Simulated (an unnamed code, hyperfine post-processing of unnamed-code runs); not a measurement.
# Where the muon stops in Rb2MoO4

Aim: the sites at which an implanted muon comes to rest in Rb2MoO4, and what a muon-spin experiment would see there. The muon is a hydrogen atom in the runs.

Main program and level: unnamed code; DFT, PBE, plane-wave PAW, PAW set soft_1, spin-polarised where the cell is neutral, scalar-relativistic.

This is a report of a sequence of runs, with most program output left out.

### 1. The starting structure

The cell holds 15 atoms: 2 Mo, 4 Rb, 8 O and 1 H. Its edges and angles: a = 6.253 Å, b = 7.132 Å, c = 7.842 Å, α = 112.9°, β = 90.0°, γ = 64.0°. It derives from Rb2MoO4. Nearest the centre at fractional (0.436, 0.482, 0.432): H15 at 0.00 Å, O13 at 2.40 Å, O11 at 2.42 Å, O14 at 2.49 Å, Mo2 at 2.49 Å, Rb4 at 2.50 Å, O10 at 2.58 Å, Mo1 at 2.66 Å. The cell carries charge +1.

### 2. Start at (0.436, 0.482, 0.432), cell charge +1

The muon is put into a void, 2.40 Å from the nearest atom. The cell has one electron fewer, as for a bare positive muon.

Input file input.yaml:

```yaml
crystal:
  lattice:
    - [0.0, -6.253, 0.0]
    - [6.4105, -3.1265, 0.0]
    - [-3.39335292, 0.0, 7.06980339]
  atoms:
    - { symbol: Mo, position: [0.174, 0.652, 0.773] }
    - { symbol: Mo, position: [0.826, 0.348, 0.227] }
    - { symbol: Rb, position: [0.848, 0.304, 0.731] }
    - { symbol: Rb, position: [0.152, 0.696, 0.269] }
    - { symbol: Rb, position: [0.515, 0.97, 0.763] }
    - { symbol: Rb, position: [0.485, 0.03, 0.237] }
    - { symbol: O, position: [0.098, 0.282, 0.074] }
    - { symbol: O, position: [0.38, 0.718, 0.926] }
    - { symbol: O, position: [0.902, 0.718, 0.926] }
    - { symbol: O, position: [0.62, 0.282, 0.074] }
    - { symbol: O, position: [0.084, 0.832, 0.649] }
    - { symbol: O, position: [0.916, 0.168, 0.351] }
    - { symbol: O, position: [0.336, 0.328, 0.623] }
    - { symbol: O, position: [0.664, 0.672, 0.377] }
    - { symbol: H, position: [0.43649, 0.48249, 0.43195] }
total_charge: 1
kpoints:
  mp_grid: { grid: [2, 2, 2] }
scf:
  lower_state_search: "off"
  occupations: { method: fermi_dirac, width: 0.02 }
hamiltonian:
  xc: pbe
  pseudopotentials: { kind: paw, paw: { folder: soft_1 } }
output:
  forces: true
# [... lines on directions and stored grids left out ...]
relax:
  f_tol: 0.03
  max_steps: 35
```

Launch:

```
> dft run input.yaml --threads 4 --pin off --max-ram 8192MiB --backend cpu --events-out ev --progress --plain --runs-dir out
```

Wall time 38 s (4 threads of Arm Neoverse V2, shared host); peak memory 0.82 GiB.

The steps of the relaxation:

| step | energy less that of the first step (eV) | largest force component (eV/Å) |
| --- | --- | --- |
| 1 | 0.0000 | 2.7358 |
| 2 | -1.3156 | 0.7503 |
| 3 | -1.7471 | 0.7300 |
| 4 | -2.3113 | 1.4259 |
| 5 | -3.2945 | 2.6829 |
| 6 | -4.3640 | 1.2949 |
| 7 | -4.7054 | 0.8362 |
| 8 | -4.7972 | 0.7046 |
| 9 | -4.8282 | 0.9802 |
| 10 | -4.9025 | 0.8802 |
| 11 | -5.0164 | 0.6934 |
| 12 | -5.1210 | 0.4952 |
| 13 | -5.1889 | 0.3949 |
| 14 | -5.1955 | 0.1311 |
| 15 | -5.1835 | 0.5523 |
| 16 | -5.2075 | 0.1218 |
| 17 | -5.2067 | 0.0999 |
| 18 | -5.2088 | 0.0411 |
| 19 | -5.2090 | 0.0078 |

Relaxation steps 15, 17 were tried and not accepted.

The atoms that moved most (Å):

| atom | dx | dy | dz | length |
| --- | --- | --- | --- | --- |
| H15 | -1.394 | -0.188 | 0.530 | 1.503 |
| O12 | 0.295 | 0.591 | 0.281 | 0.718 |
| O13 | 0.233 | -0.406 | -0.254 | 0.533 |
| O7 | -0.108 | 0.205 | 0.285 | 0.367 |
| O9 | -0.037 | -0.243 | -0.226 | 0.334 |
| Rb3 | -0.033 | -0.167 | 0.250 | 0.302 |
| Mo2 | 0.146 | 0.239 | 0.076 | 0.290 |
| O8 | 0.190 | -0.111 | -0.188 | 0.290 |

Final coordinates:

```xyz
15
Lattice="0.0000 -6.2530 0.0000 6.4105 -3.1265 0.0000 -3.3934 0.0000 7.0698" Properties=species:S:1:pos:R:3 pbc="T T T"
Mo    1.6650   -3.3133    5.3448
Mo    1.6062   -6.0140    1.6807
Rb   -0.5644   -6.4198    5.4183
Rb    3.6762   -2.9555    1.7477
Rb    3.7947   -6.4111    5.2792
Rb   -0.6446   -3.0422    1.4770
O     1.4482   -1.2891    0.8077
O     1.6508   -4.7321    6.3584
O     1.4237   -8.1285    6.3205
O     1.7388   -4.7039    0.4991
O     3.1997   -3.1976    4.5100
O     0.1811   -5.6615    2.7629
O     0.2213   -3.5326    4.1501
O     3.1173   -6.0670    2.6019
H     0.2330   -4.4262    3.5841
```

Nearest to the muon at the end: O 1.06 Å, O 1.48 Å, Mo 2.53 Å, Rb 2.67 Å, Rb 2.82 Å, Mo 2.83 Å. The second moment of the nuclear dipoles gives a zero-field width Δ of 0.068 μs⁻¹.

### 3. Start at (0.436, 0.482, 0.432), neutral cell

The muon is put into a void, 2.40 Å from the nearest atom. The cell keeps the electron, as for muonium.

input.yaml, as its differences from that of step 2:

```diff
@@ -20,4 +20,5 @@
     - { symbol: O, position: [0.664, 0.672, 0.377] }
-    - { symbol: H, position: [0.43649, 0.48249, 0.43195] }
-total_charge: 1
+    - { symbol: H, position: [0.43649, 0.48249, 0.43195], spin: 0.8 }
+magnetization:
+  spin_polarized: true
 kpoints:
```

The job ended after 28 s (4 threads; peak memory 0.9 GiB; 1.8 min of CPU time).

Relaxation path:

| step | energy less that of the first step (eV) | largest force component (eV/Å) |
| --- | --- | --- |
| 1 | 0.0000 | 2.5278 |
| 2 | -0.8771 | 0.5731 |
| 3 | -0.9357 | 0.2231 |
| 4 | -0.9492 | 0.1172 |
| 5 | -0.9507 | 0.1072 |
| 6 | -0.9535 | 0.0362 |
| 7 | -0.9540 | 0.0132 |

The atoms that moved most (Å):

| atom | dx | dy | dz | length |
| --- | --- | --- | --- | --- |
| H15 | -0.138 | -0.445 | 0.316 | 0.563 |
| O13 | 0.077 | 0.129 | 0.026 | 0.153 |
| Rb4 | 0.014 | 0.063 | -0.134 | 0.149 |
| O11 | -0.068 | 0.105 | -0.049 | 0.134 |
| O14 | -0.048 | -0.094 | -0.073 | 0.129 |
| O8 | -0.001 | 0.075 | -0.096 | 0.122 |
| O7 | 0.007 | 0.109 | -0.031 | 0.113 |
| O12 | 0.079 | -0.077 | 0.001 | 0.110 |

The relaxed structure:

```xyz
15
Lattice="0.0000 -6.2530 0.0000 6.4105 -3.1265 0.0000 -3.3934 0.0000 7.0698" Properties=species:S:1:pos:R:3 pbc="T T T"
Mo    1.5319   -3.0745    5.4560
Mo    1.5055   -6.2356    1.5773
Rb   -0.5308   -6.2336    5.2573
Rb    3.5631   -3.0631    1.7679
Rb    3.6672   -6.2375    5.3495
Rb   -0.6301   -3.0649    1.6721
O     1.5635   -1.3858    0.4917
O     1.4591   -4.5458    6.4506
O     1.4781   -7.9113    6.5237
O     1.5767   -4.7638    0.5821
O     3.0631   -3.0216    4.5396
O    -0.0355   -6.3302    2.4820
O     0.0658   -2.9971    4.4309
O     2.9806   -6.3471    2.5920
H     1.4891   -4.6826    3.3695
```

Nearest to the muon at the end: O 2.37 Å, Mo 2.37 Å, O 2.41 Å, O 2.45 Å, O 2.57 Å, Mo 2.63 Å. The cell's moment is 1.00 μB; no contact coupling was obtained.

### 4. Start at (0.023, 0.255, 0.174), cell charge +1

The muon is put 1.03 Å from its nearest atom, a rough guess at a bonding site. The cell has one electron fewer, as for a bare positive muon.

input.yaml, as its differences from that of step 3:

```diff
@@ -20,5 +20,4 @@
     - { symbol: O, position: [0.664, 0.672, 0.377] }
-    - { symbol: H, position: [0.43649, 0.48249, 0.43195], spin: 0.8 }
-magnetization:
-  spin_polarized: true
+    - { symbol: H, position: [0.02309, 0.25524, 0.17413] }
+total_charge: 1
 kpoints:
@@ -33,3 +32,2 @@
   forces: true
-# [... lines on directions and stored grids left out ...]
 relax:
```

It took 24 s on 4 threads; peak memory 0.79 GiB.

Relaxation path:

| step | energy less that of the first step (eV) | largest force component (eV/Å) |
| --- | --- | --- |
| 1 | 0.0000 | 32.0334 |
| 2 | -6.8924 | 9.8739 |
| 3 | -8.9039 | 4.4539 |
| 4 | -9.7932 | 1.9780 |
| 5 | -10.2026 | 1.9435 |
| 6 | -10.4781 | 1.7505 |
| 7 | -10.7018 | 1.2473 |
| 8 | -10.8989 | 0.9797 |
| 9 | -11.0697 | 0.6860 |
| 10 | -11.1429 | 0.6122 |
| 11 | -11.1507 | 0.3281 |
| 12 | -11.1462 | 0.1389 |
| 13 | -11.1646 | 0.1052 |
| 14 | -11.1646 | 0.0400 |
| 15 | -11.1654 | 0.0247 |

Relaxation steps 12, 14 were tried and not accepted.

The atoms that moved most (Å):

| atom | dx | dy | dz | length |
| --- | --- | --- | --- | --- |
| H15 | -0.783 | -0.426 | -1.129 | 1.438 |
| O8 | 0.422 | 0.081 | 0.120 | 0.446 |
| O7 | -0.316 | 0.135 | -0.030 | 0.345 |
| O13 | 0.230 | -0.151 | 0.193 | 0.336 |
| O12 | 0.110 | 0.216 | 0.169 | 0.296 |
| Rb3 | 0.151 | 0.052 | 0.232 | 0.281 |
| Rb6 | -0.085 | -0.084 | 0.233 | 0.262 |
| Rb5 | 0.161 | -0.155 | -0.088 | 0.240 |

Nearest to the muon at the end: O 1.05 Å, O 1.49 Å, Mo 2.45 Å, Mo 2.65 Å, Rb 2.72 Å, Rb 2.75 Å. The second moment of the nuclear dipoles gives a zero-field width Δ of 0.069 μs⁻¹.

### 5. Start at (0.195, 0.049, 0.014), neutral cell

The electron is added to the relaxed positive state, to see whether it binds there.

Input file input.yaml:

```yaml
crystal:
  lattice:
    - [0.0, -6.253, 0.0]
    - [6.4105, -3.1265, 0.0]
    - [-3.39335292, 0.0, 7.06980339]
  atoms:
    - { symbol: Mo, position: [0.1556032543, 0.6802313495, 0.788733914] }
    - { symbol: Mo, position: [0.8088699138, 0.3483706013, 0.2350791144] }
    - { symbol: Rb, position: [0.819180962, 0.344878171, 0.7637531384] }
    - { symbol: Rb, position: [0.139174091, 0.69630986, 0.261590186] }
    - { symbol: Rb, position: [0.5304745011, 0.9885451015, 0.7505534792] }
    - { symbol: Rb, position: [0.4964089959, 0.034207316, 0.2698957159] }
    - { symbol: O, position: [0.1020901213, 0.2305165102, 0.0697393054] }
    - { symbol: O, position: [0.3296154111, 0.7928586261, 0.9429675437] }
    - { symbol: O, position: [0.8992378191, 0.7307673198, 0.9315565241] }
    - { symbol: O, position: [0.5969571226, 0.3025001087, 0.1018752295] }
    - { symbol: O, position: [0.0542720865, 0.8346622893, 0.6494614052] }
    - { symbol: O, position: [0.8665274909, 0.1977896794, 0.3748927421] }
    - { symbol: O, position: [0.3350540159, 0.378269504, 0.6502556302] }
    - { symbol: O, position: [0.6950074961, 0.6467494495, 0.3693114474] }
    - { symbol: H, position: [0.1946167183, 0.0485841136, 0.0144646244], spin: 0.8 }
magnetization:
  spin_polarized: true
kpoints:
  mp_grid: { grid: [2, 2, 2] }
scf:
  lower_state_search: "off"
  occupations: { method: fermi_dirac, width: 0.02 }
hamiltonian:
  xc: pbe
  pseudopotentials: { kind: paw, paw: { folder: soft_1 } }
output:
  forces: true
# [... lines on directions and stored grids left out ...]
relax:
  f_tol: 0.03
  max_steps: 35
```

Elapsed: 54 s, on 4 threads; peak memory 0.91 GiB; 3.5 min of CPU time.

Relaxation path:

| step | energy less that of the first step (eV) | largest force component (eV/Å) |
| --- | --- | --- |
| 1 | 0.0000 | 1.7071 |
| 2 | -0.2217 | 0.4306 |
| 3 | -0.2847 | 0.5450 |
| 4 | -0.3315 | 0.4210 |
| 5 | -0.3544 | 0.7829 |
| 6 | -0.3776 | 0.3832 |
| 7 | -0.3824 | 0.2623 |
| 8 | -0.3511 | 0.9198 |
| 9 | -0.3895 | 0.0953 |
| 10 | -0.3901 | 0.1153 |
| 11 | -0.3909 | 0.0139 |
| 12 | -0.3909 | 0.0140 |

Relaxation step 8 was tried and not accepted.

The atoms that moved most (Å):

| atom | dx | dy | dz | length |
| --- | --- | --- | --- | --- |
| O14 | 0.105 | 0.381 | 0.189 | 0.438 |
| O12 | 0.047 | -0.366 | 0.028 | 0.370 |
| O10 | 0.065 | -0.068 | -0.124 | 0.155 |
| H15 | 0.124 | 0.070 | -0.017 | 0.143 |
| Mo2 | 0.117 | 0.017 | 0.073 | 0.139 |
| O8 | -0.113 | -0.018 | -0.073 | 0.136 |
| O9 | -0.120 | -0.027 | 0.021 | 0.125 |
| O11 | -0.079 | 0.058 | -0.001 | 0.098 |

The relaxed structure:

```xyz
15
Lattice="0.0000 -6.2530 0.0000 6.4105 -3.1265 0.0000 -3.3934 0.0000 7.0698" Properties=species:S:1:pos:R:3 pbc="T T T"
Mo    1.5960   -3.1015    5.5589
Mo    1.5527   -6.1305    1.7353
Rb   -0.4632   -6.2068    5.3713
Rb    3.5775   -3.1054    1.8618
Rb    3.7545   -6.4139    5.3833
Rb   -0.6384   -3.1848    1.8661
O     1.3198   -1.3543    0.4359
O     1.7695   -4.5577    6.5931
O     1.4032   -7.9344    6.6067
O     1.6584   -4.7461    0.5961
O     3.0679   -2.8909    4.5902
O     0.0423   -6.4027    2.6779
O     0.1405   -3.2833    4.5574
O     2.9980   -5.9873    2.8002
H     0.3866   -1.2993    0.0855
```

Nearest to the muon at the end: O 1.00 Å, O 1.73 Å, Mo 2.47 Å, Rb 2.69 Å, Mo 2.75 Å, Rb 2.79 Å. The cell's moment is 1.00 μB; no contact coupling was obtained.

### 6. The sites together

| start | cell charge | energy above the lowest of this charge (eV) | nearest atoms (Å) | A_iso (MHz) | Δ (μs⁻¹) |
| --- | --- | --- | --- | --- | --- |
| 1 | +1 | 0.04 | O 1.06, O 1.48 | - | 0.068 |
| 1 | 0 | 0.82 | O 2.37, Mo 2.37 | - | - |
| 2 | +1 | 0.00 | O 1.05, O 1.49 | - | 0.069 |
| 2 | 0 | 0.00 | O 1.00, O 1.73 | - | - |

### 7. Summary of results

* lowest site found, positive muon: O 1.05, O 1.49 Å; Δ 0.069 μs⁻¹
* lowest site found, neutral cell: O 1.00, O 1.73 Å; no coupling read

**Reading.** The positive muon binds to one O at 1.05 Å. In zero field the polarisation of the positive muon would relax on a scale of 1/Δ = 14 μs. Only a few starting points were tried, so a lower site may exist. The muon is held at rest: its zero-point motion, several tenths of an eV, can reorder sites and changes contact couplings. A charged cell sits in a uniform background, and the muon's images lie only 6.3 Å apart, which can shift site energies by tenths of an eV. Semilocal functionals tend to spread the electron of a neutral centre too far.

[Logs are printed without paths, hosts, clocks, repeated set-up lines and the standing remarks that a program may print on its own settings, such as how far it seeks lower states.]

[Hosts, paths, dates, database ids (printed as entryN), source tags and the programs' standing remarks are cut or masked in the printed files.]
